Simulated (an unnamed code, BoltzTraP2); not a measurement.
# CdCl2: band edges, effective masses and transport, part 3 of 3

Wanted: the gap, valleys, effective masses and constant-relaxation-time transport of CdCl2.

unnamed code; DFT PBEsol, scalar-relativistic, plane waves, PAW.

So far, gap on the ground-state mesh (eV): step 2 (a first look on a coarse mesh) 2.91; step 3 (relaxing cell and atoms, k-mesh 6×6×4, smearing width 0.02 eV) 3.12; step 6 (k-mesh 6×6×4, smearing width 0.01 eV, other band count) 3.12. Also hole density-of-states mass at 300 K (m_e): step 7 (Boltzmann transport at constant relaxation time) 4.86.

## Step 8: The same bands in BoltzTraP2

BoltzTraP2 reads the same dense bands, as an independent check.

This step: DFT PBEsol, scalar-relativistic, plane waves, PAW; rigid bands, constant relaxation time (BoltzTraP2 26.3.1).

Launch:

```console
btp2 -vv -n 2 interpolate -m 10 -e -0.13 -E 0.13 boltztrap.boltztrap
btp2 -vv -n 2 integrate interpolation.bt2 300:801:250
```

Numbers of over 12 decimals in the logs are rounded to 6 here.

Output:

```text
[... loader messages cut ...]
INFO    │ successfully loaded a VASP calculation
INFO    │ Fermi energy: 0.127021
INFO    │ Number of independent second-order linear response tensors: 2
INFO    │ Nvalence (before BANDANA) = 34.0
INFO    │ BANDANA output
INFO    │ 12 -0.011355 0.032285 True
INFO    │ 13 0.00296473 0.042672 True
INFO    │ 14 0.018994 0.065813 True
INFO    │ 15 0.024784 0.069639 True
INFO    │ 16 0.039388 0.069639 True
INFO    │ 17 0.184402 0.299067 True
INFO    │ Nvalence (after BANDANA chops off low and high lying bands) = 10.0
INFO    │ there are 216 irreducible k points in the input
INFO    │ 2160 irreducible k points have been requested
INFO    │ 16 unique rotations
INFO    │ 34560 total k points in the sphere
INFO    │ 2514 irreducible k points have been generated
INFO    │ the interpolation took 0.277 s
INFO    │ about to save the results to <dir>
INFO    │ saving the results took 0.078 s
INFO    │ successfully loaded a BT2 calculation
INFO    │ Fermi energy: 0.127021
INFO    │ sucessfully loaded interpolation.bt2
INFO    │ rebuilding the bands took 0.308 s
INFO    │ computing the DOS took 0.178 s
INFO    │ smoothing the DOS took 0.000535 s
INFO    │ Temperatures: [300. 550. 800.]
INFO    │ Fermi level from DFT: 0.127021
INFO    │ Refined Fermi level: 0.126969
INFO    │ Intrinsic chemical potential for each T: [0.12696897 0.12696897 0.12696897]
INFO    │ Chemical potentials: [0.01218562 0.01265993 0.01313425 0.01360856 0.01408287 0.01455718
INFO    │  ...
INFO    │ computing the FD moments took 0.133 s
INFO    │ trace output file: interpolation.trace
INFO    │ conductivity/seebeck output file: interpolation.condtens
INFO    │ Hall coefficient output file: interpolation.halltens
INFO    │ JSON output file: interpolation.btj
```

Wall time 3.8 s (2 threads of Arm Neoverse V2, shared host); peak memory 0.46 GiB; 4.1 s of CPU time.

Resolved: 1.6 or more steps of the interpolation mesh to the thermal or Fermi wavevector, and some 400 points in the thermal shell; interpolated between the rows of .condtens and .halltens to the stated doping; y agrees with x. Transport, by row:

| T (K) | doping (cm^-3, + holes) | mu - E_VBM (eV) | S x (uV/K) | S z (uV/K) | sigma/tau x (1/(Ω m s)) | sigma/tau z (1/(Ω m s)) | kappa_e/tau x (W/(m K s)) | kappa_e/tau z (W/(m K s)) | R_H xyz, B along z (cm³/C) | resolved by the mesh |
| --- | --- | --- | --- | --- | --- | --- | --- | --- | --- | --- |
| 300 | -1.00e21 | 3.821 | -18 | -11.3 | 4.42e19 | 3.81e19 | 3.33e14 | 2.70e14 | -0.00618 | yes |
| 300 | -3.00e20 | 3.477 | -31.6 | -27.8 | 1.67e19 | 1.49e19 | 1.24e14 | 1.09e14 | -0.021 | yes |
| 300 | -1.00e20 | 3.301 | -56.6 | -53.5 | 6.36e18 | 5.60e18 | 4.34e13 | 3.95e13 | -0.0621 | no |
| 300 | -3.00e19 | 3.2 | -117.6 | -121.1 | 2.00e18 | 1.78e18 | 1.30e13 | 1.12e13 | -0.209 | no |
| 300 | -1.00e19 | 3.147 | -188.1 | -189.9 | 6.96e17 | 6.06e17 | 4.09e12 | 3.70e12 | -0.614 | no |
| 300 | -1.00e18 | 3.076 | -378.1 | -378.5 | 7.07e16 | 6.19e16 | 3.84e11 | 3.44e11 | -6.1 | no |
| 300 | 1.00e18 | 0.145 | 707.8 | 701.4 | 1.21e16 | 8.45e15 | 7.43e10 | 4.84e10 | 4.35 | yes |
| 300 | 1.00e19 | 0.0852 | 509.9 | 503.6 | 1.21e17 | 8.43e16 | 7.47e11 | 4.84e11 | 0.434 | yes |
| 300 | 3.00e19 | 0.0562 | 416.1 | 410.1 | 3.63e17 | 2.52e17 | 2.24e12 | 1.45e12 | 0.144 | yes |
| 300 | 1.00e20 | 0.023 | 315.4 | 310.1 | 1.20e18 | 8.30e17 | 7.50e12 | 4.77e12 | 0.0426 | yes |
| 300 | 3.00e20 | -0.0108 | 229.4 | 224.8 | 3.53e18 | 2.42e18 | 2.25e13 | 1.38e13 | 0.0136 | yes |
| 300 | 1.00e21 | -0.0576 | 150.2 | 142.1 | 1.10e19 | 7.54e18 | 7.27e13 | 4.18e13 | 0.00362 | yes |
| 550 | -1.00e21 | 3.816 | -28.3 | -24.1 | 4.45e19 | 3.73e19 | 5.93e14 | 4.81e14 | -0.00613 | yes |
| 550 | -3.00e20 | 3.471 | -54.1 | -52.7 | 1.67e19 | 1.48e19 | 2.14e14 | 1.87e14 | -0.0208 | yes |
| 550 | -1.00e20 | 3.291 | -100.9 | -100.3 | 6.22e18 | 5.52e18 | 7.30e13 | 6.49e13 | -0.0623 | yes |
| 550 | -3.00e19 | 3.178 | -179.2 | -179.7 | 1.96e18 | 1.75e18 | 2.11e13 | 1.85e13 | -0.207 | no |
| 550 | -1.00e19 | 3.108 | -264.2 | -265.4 | 6.67e17 | 5.90e17 | 6.91e12 | 6.06e12 | -0.62 | yes |
| 550 | -1.00e18 | 2.99 | -458 | -459.2 | 6.73e16 | 5.95e16 | 6.80e11 | 5.99e11 | -6.18 | yes |
| 550 | 1.00e18 | 0.3204 | 808.4 | 787.3 | 1.03e16 | 6.55e15 | 1.01e11 | 5.10e10 | 3.55 | yes |
| 550 | 1.00e19 | 0.2111 | 610.2 | 589.2 | 1.03e17 | 6.55e16 | 1.02e12 | 5.15e11 | 0.354 | yes |
| 550 | 3.00e19 | 0.1588 | 515.8 | 494.8 | 3.09e17 | 1.96e17 | 3.05e12 | 1.54e12 | 0.118 | yes |
| 550 | 1.00e20 | 0.1007 | 413.2 | 391.9 | 1.03e18 | 6.49e17 | 1.01e13 | 5.11e12 | 0.035 | yes |
| 550 | 3.00e20 | 0.0457 | 321.5 | 299.5 | 3.04e18 | 1.91e18 | 3.00e13 | 1.51e13 | 0.0114 | yes |
| 550 | 1.00e21 | -0.0205 | 226.7 | 202.3 | 9.77e18 | 5.98e18 | 9.56e13 | 4.77e13 | 0.00316 | yes |
| 800 | -1.00e21 | 3.809 | -40.5 | -34.2 | 4.42e19 | 3.66e19 | 8.38e14 | 6.61e14 | -0.00614 | yes |
| 800 | -3.00e20 | 3.461 | -77.7 | -75.5 | 1.65e19 | 1.45e19 | 2.92e14 | 2.51e14 | -0.0208 | yes |
| 800 | -1.00e20 | 3.274 | -136.9 | -136 | 6.06e18 | 5.37e18 | 9.81e13 | 8.59e13 | -0.0624 | yes |
| 800 | -3.00e19 | 3.144 | -223.8 | -223.5 | 1.90e18 | 1.68e18 | 2.88e13 | 2.52e13 | -0.208 | yes |
| 800 | -1.00e19 | 3.053 | -312.8 | -312.9 | 6.42e17 | 5.69e17 | 9.49e12 | 8.29e12 | -0.622 | yes |
| 800 | -1.00e18 | 2.888 | -508.6 | -508.8 | 6.46e16 | 5.72e16 | 9.43e11 | 8.23e11 | -6.22 | yes |
| 800 | 1.00e18 | 0.5155 | 858 | 835.8 | 9.04e15 | 5.20e15 | 1.04e11 | 5.80e10 | 3.1 | yes |
| 800 | 1.00e19 | 0.3567 | 659.8 | 637.5 | 9.04e16 | 5.20e16 | 1.05e12 | 5.85e11 | 0.31 | yes |
| 800 | 3.00e19 | 0.2807 | 565.2 | 543 | 2.71e17 | 1.56e17 | 3.15e12 | 1.76e12 | 0.103 | yes |
| 800 | 1.00e20 | 0.197 | 461.9 | 439.6 | 9.01e17 | 5.16e17 | 1.05e13 | 5.84e12 | 0.0308 | yes |
| 800 | 3.00e20 | 0.1193 | 368.3 | 346 | 2.68e18 | 1.53e18 | 3.11e13 | 1.74e13 | 0.0101 | yes |
| 800 | 1.00e21 | 0.0294 | 268 | 245.8 | 8.73e18 | 4.86e18 | 1.01e14 | 5.74e13 | 0.00289 | yes |

Where its mesh resolves the carriers it lies within 2 µV/K of the own sums, in the mean over directions.

## Step 9: Another input tried

In this try the input is made faulty on purpose, to show what that does.

An input tried on the way.

This step: DFT PBEsol, scalar-relativistic, plane waves, PAW (unnamed code).

Contents of input.yaml:

```yaml
crystal:
  lattice:
    - [3.9862648113, 0.0, 0.0]
    - [0.0, 3.9862648113, 0.0]
    - [0.0, 0.0, 5.6575248077]
  atoms:
    - { symbol: Cd, position: [0.5, 0.5, 0.5] }
    - { symbol: Cl, position: [0.0, 0.5, 0.2423533279] }
    - { symbol: Cl, position: [0.5, 0.0, 0.7576466721] }
kpoints:
  mp_grid: { grid: [6, 6, 4] }
hamiltonian:
  xc: pbesol
scf:
  occupations: { method: fixed }
output:
  forces: true
  stress: true
  eigenvalues: true
phonons:
  method: dfpt
  qpoints: [[0, 0, 0]]
  electron_phonon_deformation_potentials: { window_half_width: 1.0 }
```

Launch:

```console
dft run input.yaml --threads 2 --pin off --max-ram 5120MiB --backend cpu --events-out ev --progress --plain --runs-dir out
```

Output:

```text
Error: phonons.electron_phonon_deformation_potentials: without scf.occupations: <smearing|tetrahedron|explicit> — under fixed occupations the pass over k and k+q converges the filled bands alone, so the bands above them are not fit to be written, and the export is of the bands about the Fermi level of a smeared state; use a smeared scf.occupations method
```

It took 0.02 s on 2 threads; peak memory 0.031 GiB.

The input was rejected at the start.

The program's message: “Error: phonons.electron_phonon_deformation_potentials: without scf.occupations: <smearing|tetrahedron|explicit> — under fixed occupations the pass over k and k+q converges the filled bands alone, so t …”

The fault put into the input: the export needs empty bands converged at k and k + q, which fixed occupations do not give.

## Step 10: Summary of results

```
gap                                                      : 3.123 eV, direct
valence-band maximum                                     : Γ
conduction-band minimum                                  : Γ
electron masses (mₑ)                                     : 0.389, 0.389, 0.43
hole masses along [100], from the top branch down (mₑ)   : 9.25, 0.54, 1.63
hole masses along [001], from the top branch down (mₑ)   : 2.5, 2.5, 0.644
Seebeck coefficient at 300 K, n-type 1e19 cm⁻³ (x, y, z) : -191, -191, -190 µV/K
Seebeck coefficient at 300 K, p-type 1e19 cm⁻³ (x, y, z) : 508, 508, 506 µV/K
```

**Reading.** CdCl2 has a direct gap of 3.12 eV at this level, from Γ to Γ, with conductivity masses of 0.40 mₑ (from the curvature) for electrons and 2.5 mₑ (thermal average) for holes. The conduction valley is nearly isotropic. The valence top is 2-fold degenerate, so holes have several branches whose masses depend on direction. At 1e20 cm⁻³ and 300 K the power factor over τ is larger for holes, by a factor of 5.2; equal relaxation times are assumed, which favours heavy bands. BoltzTraP2 and the finer own interpolation differ by 1 µV/K in the median over 8 shared points, 1 at most. Between 1e17 and 1e18 cm⁻³ the Seebeck coefficient of holes falls by 198 µV/K, the (k/e) ln 10 = 198 µV/K a decade of a non-degenerate gas. Holes in wide-gap halides tend to trap themselves and hop, and such crystals are hard to dope, so the p-type rows are formal. Semilocal functionals usually give gaps that are too small, and light masses that are too light along with them. Spin–orbit coupling is left out, which can shift and split bands of the heavier elements.

[Launcher and loader lines and one remark on files are left out of these logs.]

[Logs are printed without paths, hosts, clocks, repeated set-up lines and the standing remarks that a program may print on its own settings, such as how far it seeks lower states.]

[Hosts, paths, dates, database ids (printed as entryN), source tags and the programs' standing remarks are cut or masked in the printed files.]
